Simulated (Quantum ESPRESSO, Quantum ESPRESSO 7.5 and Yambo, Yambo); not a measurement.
**Beyond one shot: GaN (F-43m)**

Wanted: G0W0 and self-consistent gaps of GaN (F-43m).

Method: PBE and many-body steps on it, plane waves, in Quantum ESPRESSO 7.5 and Yambo 5.3.0.

**What was measured.**

- Gap 3.23 eV: absorption onset (direct gap at Gamma) of unexcited film, from imaginary part of dielectric function; spectroscopic ellipsometry (steady-state reference of time-resolved measurement); 300 K; film on 3C-SiC/Si(001) (“Femtosecond pump-probe absorption edge spectroscopy of cubic GaN”, 2022, arxiv:2206.02223).

## 1. The structure

The structure is cubic, space group F-43m (No. 216). The conventional cell has a = 4.507 Å, b = 4.507 Å, c = 4.507 Å, α = 90.00°, β = 90.00°, γ = 90.00°. Nearest to Ga lie 4 N at 1.95 Å. Nearest to N lie 4 Ga at 1.95 Å. Farther neighbours and most contacts between anions are not listed.

Structure file:

```cif
data_structure
_symmetry_space_group_name_H-M 'F-43m'
_symmetry_Int_Tables_number 216
_cell_length_a 4.5070
_cell_length_b 4.5070
_cell_length_c 4.5070
_cell_angle_alpha 90.000
_cell_angle_beta 90.000
_cell_angle_gamma 90.000
_cell_volume 91.55
loop_
_atom_site_label
_atom_site_type_symbol
_atom_site_symmetry_multiplicity
_atom_site_Wyckoff_symbol
_atom_site_fract_x
_atom_site_fract_y
_atom_site_fract_z
_atom_site_occupancy
Ga1 Ga 4 a 0.00000 0.00000 0.00000 1
N1 N 4 c 0.25000 0.25000 0.25000 1
```

The cell and positions are those that the Materials Project relaxed with its own functionals (PBE, PBE+U or r2SCAN), kept fixed. This is not the form that GaN usually takes at ambient conditions.

## 2. Empty states on the mesh, 4×4×4 mesh, 60 bands

This step: Quantum ESPRESSO 7.5; DFT, PBE, plane waves, norm-conserving pseudopotentials.

The sums over transitions need many empty states on a uniform mesh; this step solves for them.

The input, pw.in:

```
&control
  calculation = 'nscf'
  prefix = 'x'
  outdir = 'o'
  pseudo_dir = 'pseudo'
/
&system
  ibrav = 0
  nat = 2
  ntyp = 2
  ecutwfc = 72.0
  nbnd = 60
  force_symmorphic = .true.
/
&electrons
  conv_thr = 1e-9
  electron_maxstep = 80
  diago_full_acc = .true.
  diago_thr_init = 5e-6
/
ATOMIC_SPECIES
  Ga 69.723 Ga.upf
  N 14.007 N.upf
CELL_PARAMETERS angstrom
  0.0000000000 2.2535006075 2.2535006075
  2.2535006075 0.0000000000 2.2535006075
  2.2535006075 2.2535006075 0.0000000000
ATOMIC_POSITIONS crystal
  Ga 0.0000000000 0.0000000000 0.0000000000
  N 0.7500000000 0.7500000000 0.7500000000
K_POINTS automatic
  4 4 4 0 0 0
```

Run with:

```
$ OMP_NUM_THREADS=1 mpirun -n 4 pw.x -nk 4 -in pw.in > pw.out
```

Output:

```text
Program PWSCF v.7.5 starts

     This program is part of the open-source Quantum ESPRESSO suite
     for quantum simulation of materials; please cite
         "P. Giannozzi et al., J. Phys.:Condens. Matter 21 395502 (2009);
         "P. Giannozzi et al., J. Phys.:Condens. Matter 29 465901 (2017);
         "P. Giannozzi et al., J. Chem. Phys. 152 154105 (2020);
     in publications or presentations arising from this work. More details at

     Atomic positions and unit cell read from directory:
     o/x.save/

     Message from routine setup:
[...]
k =-0.3536-0.3536 0.3536 (  1568 PWs)   bands (ev):

[...]
75.2373  75.2373  76.5237  78.4902  78.4902  84.1490  86.1808  86.1808
    89.0828  89.0828  91.0178  92.9901  92.9901  93.4587  93.4587  93.4981
    97.8466 101.5041 101.5042 102.0781

          k = 0.3536 0.0000 0.0000 (  1612 PWs)   bands (ev):

     [... further k-points ...]

     highest occupied, lowest unoccupied level (ev):    10.5902   12.3489

     XML data file, pseudopotentials, collected wavefunctions

=------------------------------------------------------------------------------=
   JOB DONE.
=------------------------------------------------------------------------------=
```

It took 2.4 s on 4 MPI ranks of Arm Neoverse V1, shared host; peak memory 0.21 GiB.

Numbers from this step:

```yaml
gap: 1.759 eV
k_of_the_valence_top: 0, 0, 0
k_of_the_conduction_bottom: 0, 0, 0
least_direct_gap: 1.759 eV
k_points_computed: 8
lowest_point_of_the_top_converged_band_above_the_valence_top: 77.5441 eV
```

On this mesh the gap is 1.759 eV.

The density comes from a self-consistent run that is not shown.

## 3. Conversion and set-up

This step: Yambo 5.3.0; conversion and set-up on PBE, plane waves, norm-conserving pseudopotentials.

The states are converted to the many-body program's format and the q mesh is built.

Run with:

```
$ (cd o/x.save; p2y > p2y.log; mv SAVE ../..); yambo > setup.log
```

Output:

```text
 Yambo, version 5.3.0

 [02] CORE Variables Setup
 =========================

  [02.01] Unit cells
  ==================

  Cell kind             :  FCC
  Atoms in the cell     :  Ga  N
  number of Ga atoms    :  1
  number of N  atoms    :  1

  List of atomic masses
  Mass of Ga    :  69.72300
  Mass of N     :  14.00700

  List of atomic coordinates    : [cc]
  Ga1       :  0.000000  0.000000  0.000000  order 1
  N1       :  6.387748  6.387748  6.387748  order 2

  Alat factors          :  4.258499  4.258499  4.258499 [a.u.]
  Direct lattice volume :  154.4542 [a.u.]
[...]
==========================================

 IBZ Q-points                                      :   8
 BZ  Q-points                                      :   64

 K/Q-points units:
 rlu = crystal or reduced units; cc = cartesian coordinates; iku = interal k-units

 Q [1]          [rlu]:  0.000000  0.000000  0.000000
 Q [2]          [rlu]:  0.10757E-16  0.10757E-16  0.25000
 Q [3]          [rlu]: -0.21514E-16 -0.21514E-16 -0.50000
[...]
Q [7]          [rlu]:  0.46183E-16 -0.50000     -0.50000
 Q [8]          [rlu]:  0.250000 -0.500000 -0.250000

  [03.01] X indexes
  =================

   [03.01.01] Sigma indexes
   ========================

 [06] Game Over & Game summary
```

## 4. G0W0

G0W0 replaces the xc potential by the self-energy, built once from these orbitals. Only a window of levels is corrected, while the sums run over the empty bands that the input names.

This step: G0W0 on PBE, plane waves, norm-conserving pseudopotentials.

The input, gw1.in:

```
HF_and_locXC
gw0
dyson
ppa
em1d
rim_cut
RandQpts= 1000000
RandGvec= 1 RL
EXXRLvcs= 72 Ry
VXCRLvcs= 288 Ry
Chimod= "HARTREE"
% BndsRnXp
 1 | 60 |
%
NGsBlkXp= 9.5 Ry
% LongDrXp
 1 | 1 | 1 |
%
% GbndRnge
 1 | 60 |
%
DysSolver= "n"
ExtendOut
PPAPntXp= 27.21138 eV
% QPkrange
 1 | 8 | 6 | 13 |
%
```

Run with:

```
$ OMP_NUM_THREADS=1 mpirun -n 4 yambo -F gw1.in -J gw1 -C gw1 > gw1.log
```

Output:

```text
 Yambo, version 5.3.0

 [02] CORE Variables Setup
 =========================

  [... cell, symmetries and grids as in the set-up ...]

  [02.05] Energies & Occupations
  ==============================

  [X] === General ===
  [X] Electronic Temperature                        :  0.000000  0.000000 [eV K]
  [X] Bosonic    Temperature                        :  0.000000  0.000000 [eV K]
  [X] Finite Temperature mode                       : no
  [X] El. density                                   :  0.78645E+24 [cm-3]
  [X] Fermi Level                                   :  10.59023 [eV]

  [X] === Gaps and Widths ===
  [X] Conduction Band Min                           :  1.758709 [eV]
  [X] Valence Band Max                              :  0.000000 [eV]
  [X] Filled Bands                                  :   9
  [X] Empty Bands                                   :   10   60
  [X] Direct Gap                                    :  1.758709 [eV]
  [X] Direct Gap localized at k                     :  1
  [X] Indirect Gap                                  :  1.758709 [eV]
  [X] Indirect Gap between kpts                     :  1  1
  [X] Last valence band width                       :  3.621911 [eV]
  [X] 1st conduction band width                     :  4.728065 [eV]

 [03] Transferred momenta grid and indexing
 ==========================================

 IBZ Q-points                                      :   8
 BZ  Q-points                                      :   64

 K/Q-points units:
 rlu = crystal or reduced units; cc = cartesian coordinates; iku = interal k-units

 Q [1]          [rlu]:  0.000000  0.000000  0.000000
 Q [2]          [rlu]:  0.10757E-16  0.10757E-16  0.25000
 Q [3]          [rlu]: -0.21514E-16 -0.21514E-16 -0.50000
 Q [4]          [rlu]: -0.23091E-16  0.25000      0.25000
 Q [5]          [rlu]: -0.11141E-16  0.25000      0.50000
 Q [6]          [rlu]: -0.21514E-16  0.25000     -0.25000
 Q [7]          [rlu]:  0.46183E-16 -0.50000     -0.50000
 Q [8]          [rlu]:  0.250000 -0.500000 -0.250000

 [04] Coloumb potential Random Integration (RIM)
 ===============================================

  [04.01] RIM initialization
  ==========================

  * Diagonal components only detected *

  8 x (sBL volume)        :  0.200747 [a.u.]
  sBZ random points       :  1000000
  Points outside the sBZ  :   7996195
  RL volume               :  1.605979 [a.u.]
  Integrated volume       :  1.606744 [a.u.]

  [04.02] RIM integrals
  =====================

  Gamma point sphere radius             :  0.106210 [a.u.]
  Points outside the sphere             :   799659
  [Int_sBZ(q=0) 1/q^2]*(Vol_sBZ)^(-1/3) =:  7.764404
                                 should be <:  7.795600

  Summary of Coulomb integrals for non-metallic bands |Q|[au] RIM/Bare

  Q [1] 0.100000E-4 0.995998 * Q [2] 0.319443 1.065507
  Q [4] 0.368862 1.063520 * Q [6] 0.521649 1.025994
  Q [5] 0.611688 1.019443 * Q [3] 0.638887 1.016823
  Q [7] 0.737723 1.013697 * Q [8] 0.824799 1.010734

 [05] Dipoles
 ============

  [05.01] Setup: observables and procedures
  =========================================

 [06] Dynamic Dielectric Matrix (PPA)
 ====================================

 [WR./gw1//ndb.pp]---------------------------------------------------------------
  Brillouin Zone Q/K grids (IBZ/BZ)                :    8   64    8   64
  RL vectors                                       :  2085 [WF]
  Coulomb cutoff potential                         : none
  Electronic Temperature                           :  0.000000 [K]
  Bosonic    Temperature                           :  0.000000 [K]
  PPA    diel. fun.  energies                      : Perdew, Burke & Ernzerhof(X)+Perdew, Burke & Ernzerhof(C)
  wavefunctions                                    : Perdew, Burke & Ernzerhof(X)+Perdew, Burke & Ernzerhof(C)
  Global Gauge                                     : length
  X matrix size                                    :   89
  X band range                                     :    1   60
  X e/h energy range                               : -1.000000 -1.000000 [eV]
  X Time ordering                                  : R
  X Hxc Kernel                                     : HARTREE
  X Drude frequency                                :  0.000000  0.000000
  X poles                                          :  100.0000 [o/o]
  RL vectors in the sum                            :  2085
  [r,Vnl] included                                 : yes
  Field direction                                  :  0.577350E-5  0.577350E-5  0.577350E-5
  BZ energy Double Grid                            : no
  BZ energy DbGd points                            : 0
  BZ Q point size factor                           : -1.000000
  X Optical Averaged directions                    : none

 [07] Local Exchange-Correlation + Non-Local Fock
 ================================================

 [VXC] Plane waves :  12675
 [EXS] Plane waves :  1687

 QP @ state[ 1 ] K range:   1   8
 QP @ state[ 1 ] b range:   6  13

 [xc] Functional : Perdew, Burke & Ernzerhof(X)+Perdew, Burke & Ernzerhof(C)
 [xc] LIBXC used to calculate xc functional
  PP Number of Atomic Species                      :  2
  NLCC RL compoments                               :  12675
  PP Number of Atomic Species                      :  2
  NLCC RL compoments                               :  12675

 [xc] E_xc :  -11.71745 [Ha]
      E_xc :  -23.43491 [Ry]

  Local XC kind (lXC) : Perdew, Burke & Ernzerhof(X)+Perdew, Burke & Ernzerhof(C)
  Non-Local XC kind (nlXC) : Hartree-Fock

  Corrections @ K [1] :  [eV]
 <6|nlXC|6> = -32.45591 -0.19505E-16 <6|lXC|6> = -28.76839 -0.37763E-15
 <7|nlXC|7> = -21.28482 -0.16955E-16 <7|lXC|7> = -18.37138  0.94408E-16
 <8|nlXC|8> = -21.28483  0.43907E-17 <8|lXC|8> = -18.37138 -0.18882E-15
 <9|nlXC|9> = -21.28488  0.25355E-16 <9|lXC|9> = -18.37138 -0.18882E-15
 <10|nlXC|10> = -9.728002 -0.77986E-18 <10|lXC|10> = -13.88326  0.37763E-15
 <11|nlXC|11> = -7.175517  0.94080E-18 <11|lXC|11> = -12.12287  0.59005E-16
[...]
Corrections @ K [2] :  [eV]
[...]
Corrections @ K [3] :  [eV]
[...]
Corrections @ K [4] :  [eV]
[...]
Corrections @ K [5] :  [eV]
[...]
[... 2 further k-points ...]
  Corrections @ K [8] :  [eV]
[...]
<11|nlXC|11> = -10.20195 -0.62358E-17 <11|lXC|11> = -16.74036 -0.94408E-16
 <12|nlXC|12> = -6.568682 -0.10833E-17 <12|lXC|12> = -12.24407 -0.16521E-15
 <13|nlXC|13> = -5.952634 -0.57110E-17 <13|lXC|13> = -12.22740  0.70806E-16

  [07.01] Hartree-Fock occupations report
  =======================================

  [Hartree-Fock] === General ===
  [Hartree-Fock] Electronic Temperature             :  0.000000  0.000000 [eV K]
  [Hartree-Fock] Bosonic    Temperature             :  0.000000  0.000000 [eV K]
  [Hartree-Fock] Finite Temperature mode            : no
  [Hartree-Fock] El. density                        :  0.78645E+24 [cm-3]
  [Hartree-Fock] Fermi Level                        :  10.59023 [eV]

  [Hartree-Fock] === Gaps and Widths ===
  [Hartree-Fock] Conduction Band Min                :  5.913963 [eV]
  [Hartree-Fock] Valence Band Max                   : -2.913502 [eV]
  [Hartree-Fock] Filled Bands                       :   9
  [Hartree-Fock] Empty Bands                        :   10   60
  [Hartree-Fock] Direct Gap                         :  8.827465 [eV]
  [Hartree-Fock] Direct Gap localized at k          :  1
  [Hartree-Fock] Indirect Gap                       :  8.827465 [eV]
  [Hartree-Fock] Indirect Gap between kpts          :  1  1
  [Hartree-Fock] Last valence band width            :  5.237964 [eV]
  [Hartree-Fock] 1st conduction band width          :  6.163803 [eV]

 [08] Dyson equation: Newton solver
 ==================================

  [08.01] G0W0 (W PPA)
  ====================

  [  GW  ] Bands range     :    1   60
  [GW/PPA] G damping       :  0.100000 [eV]

  QP @ state[ 1 ] K range:   1   8
  QP @ state[ 1 ] b range:   6  13

   Sc/G bands                                       :    1   60
   Sc/G damping                                     :  0.100000 ev
   Sc bands terminator                              : no
   Sx RL components                                 :  1687

   QP @ state[ 1 ] K range                          :   1   8
   QP @ state[ 1 ] b range                          :   6  13
   GF energies kind                                 : Perdew, Burke & Ernzerhof(X)+Perdew, Burke & Ernzerhof(C)
   GF WF`s kind                                     : Perdew, Burke & Ernzerhof(X)+Perdew, Burke & Ernzerhof(C)
   Xs energies kind                                 : Perdew, Burke & Ernzerhof(X)+Perdew, Burke & Ernzerhof(C)
   Xs WF`s kind                                     : Perdew, Burke & Ernzerhof(X)+Perdew, Burke & Ernzerhof(C)

 [11] Game Over & Game summary
```

This step gave:

```yaml
g0w0_gap_on_the_mesh: 1.971 eV
starting_gap_on_the_mesh: 1.759 eV
k_of_the_valence_top: 0, 0, 0
k_of_the_conduction_bottom: 0, 0, 0
least_direct_g0w0_gap_on_the_computed_points: 1.971 eV
z_at_the_valence_top: 0.7917
z_at_the_conduction_bottom: 0.8154
```

The gap on the mesh goes from 1.76 eV to 1.97 eV, a correction of +0.21 eV.

## 5. evGW0, cycle 1

This step: evGW0 on PBE, plane waves, norm-conserving pseudopotentials.

gw2.in, as its differences from gw1.in of step 4:

```diff
@@ -27 +27,2 @@
 %
+GfnQPdb= "E < ./gw1/ndb.QP"
```

Run with:

```
$ OMP_NUM_THREADS=1 mpirun -n 4 yambo -F gw2.in -J gw2,gw1_W -C gw2 > gw2.log
```

Output:

```text
 Yambo, version 5.3.0

 [02] CORE Variables Setup
 =========================

  [... cell, symmetries and grids as in the set-up ...]

  [02.05] Energies & Occupations
  ==============================

  [X] === General ===
  [X] Electronic Temperature                        :  0.000000  0.000000 [eV K]
  [X] Bosonic    Temperature                        :  0.000000  0.000000 [eV K]
  [X] Finite Temperature mode                       : no
  [X] El. density                                   :  0.78645E+24 [cm-3]
  [X] Fermi Level                                   :  10.59023 [eV]

  [X] === Gaps and Widths ===
  [X] Conduction Band Min                           :  1.758709 [eV]
  [X] Valence Band Max                              :  0.000000 [eV]
  [X] Filled Bands                                  :   9
  [X] Empty Bands                                   :   10   60
  [X] Direct Gap                                    :  1.758709 [eV]
  [X] Direct Gap localized at k                     :  1
  [X] Indirect Gap                                  :  1.758709 [eV]
  [X] Indirect Gap between kpts                     :  1  1
  [X] Last valence band width                       :  3.621911 [eV]
  [X] 1st conduction band width                     :  4.728065 [eV]

 [03] Transferred momenta grid and indexing
 ==========================================

 IBZ Q-points                                      :   8
 BZ  Q-points                                      :   64

 K/Q-points units:
 rlu = crystal or reduced units; cc = cartesian coordinates; iku = interal k-units

 Q [1]          [rlu]:  0.000000  0.000000  0.000000
 Q [2]          [rlu]:  0.10757E-16  0.10757E-16  0.25000
 Q [3]          [rlu]: -0.21514E-16 -0.21514E-16 -0.50000
[...]
[G+QP] Indirect Gap                               :  1.970788 [eV]
  [G+QP] Indirect Gap between kpts                  :  1  1
  [G+QP] Last valence band width                    :  4.650114 [eV]
  [G+QP] 1st conduction band width                  :  5.138738 [eV]

  [coarse-grid] Minimum Bare Gap        [ev]:  1.758709
  [coarse-grid] Minimum Gap Correction  [ev]:  0.212080

  Eqp @ K [1]
   -14.3316     -12.3509     -12.3509     -12.3509     -12.0917     -10.7254      0.00000    -0.146199E-4
  -0.220097E-3   1.97057      10.3701      10.3704      10.3705      18.1437      19.3794      19.3794
   19.37940  20.34212  20.34212  23.28312  33.44956  33.44956  33.44956  46.61977
  Eqp @ K [2]
[...]
Eqp @ K [3]
[...]
Eqp @ K [4]
[...]
Eqp @ K [5]
[...]
[... 2 further k-points ...]
  Eqp @ K [8]
[...]
-4.65033   7.02009   9.38025  10.44727  11.87445  15.78078  19.85504  24.16815
   24.72219  28.14056  30.19221  30.78715  30.98103  32.92633  35.47437  37.65342

 [07] Dipoles
 ============

  [07.01] Setup: observables and procedures
  =========================================

 [08] Dynamic Dielectric Matrix (PPA)
 ====================================

   Sc/G bands                                       :    1   60
   Sc/G damping                                     :  0.100000 ev
   Sc bands terminator                              : no
   Sx RL components                                 :  1687

   QP @ state[ 1 ] K range                          :   1   8
   QP @ state[ 1 ] b range                          :   6  13
   GF energies kind                                 : Perdew, Burke & Ernzerhof(X)+Perdew, Burke & Ernzerhof(C)+ E < ./gw1/ndb.QP + @E Fit
   GF WF`s kind                                     : Perdew, Burke & Ernzerhof(X)+Perdew, Burke & Ernzerhof(C)
   Xs energies kind                                 : Perdew, Burke & Ernzerhof(X)+Perdew, Burke & Ernzerhof(C)
   Xs WF`s kind                                     : Perdew, Burke & Ernzerhof(X)+Perdew, Burke & Ernzerhof(C)

 [13] Game Over & Game summary
```

This step gave:

| Property | Result |
| --- | --- |
| quasiparticle gap on the mesh | 2.042 eV |
| gap of the density functional on the mesh | 1.759 eV |
| k of the valence top | 0, 0, 0 |
| k of the conduction bottom | 0, 0, 0 |
| least direct quasiparticle gap on the computed points | 2.042 eV |
| Z at the valence top | 0.7952 |
| Z at the conduction bottom | 0.8185 |

Against G0W0 in Yambo (4×4×4 mesh, 60 bands, screening to 129.3 eV, Godby-Needs plasmon pole), the gap moves by +0.072 eV.

The program's own table gives 2.081 eV, which is too large where the input levels are shifted: this version takes Σc at the unshifted level E₀, yet steps from the shifted one. The value above is the Newton step from E₀, E₀ + Z(Σc + Σx − Vxc), rebuilt from the printed columns.

(Part 1 of 2 ends here.)

[Paths, hosts, dates, memory and timing lines, banners, echoed tables and standing remarks are left out of the program output.]

[Logs are printed without paths, hosts, clocks, repeated set-up lines and the standing remarks that a program may print on its own settings, such as how far it seeks lower states.]

[Runs of the session that timed out or met a known fault of the program may be left out.]

[Hosts, paths, dates, database ids (printed as entryN), source tags and the programs' standing remarks are cut or masked in the printed files.]
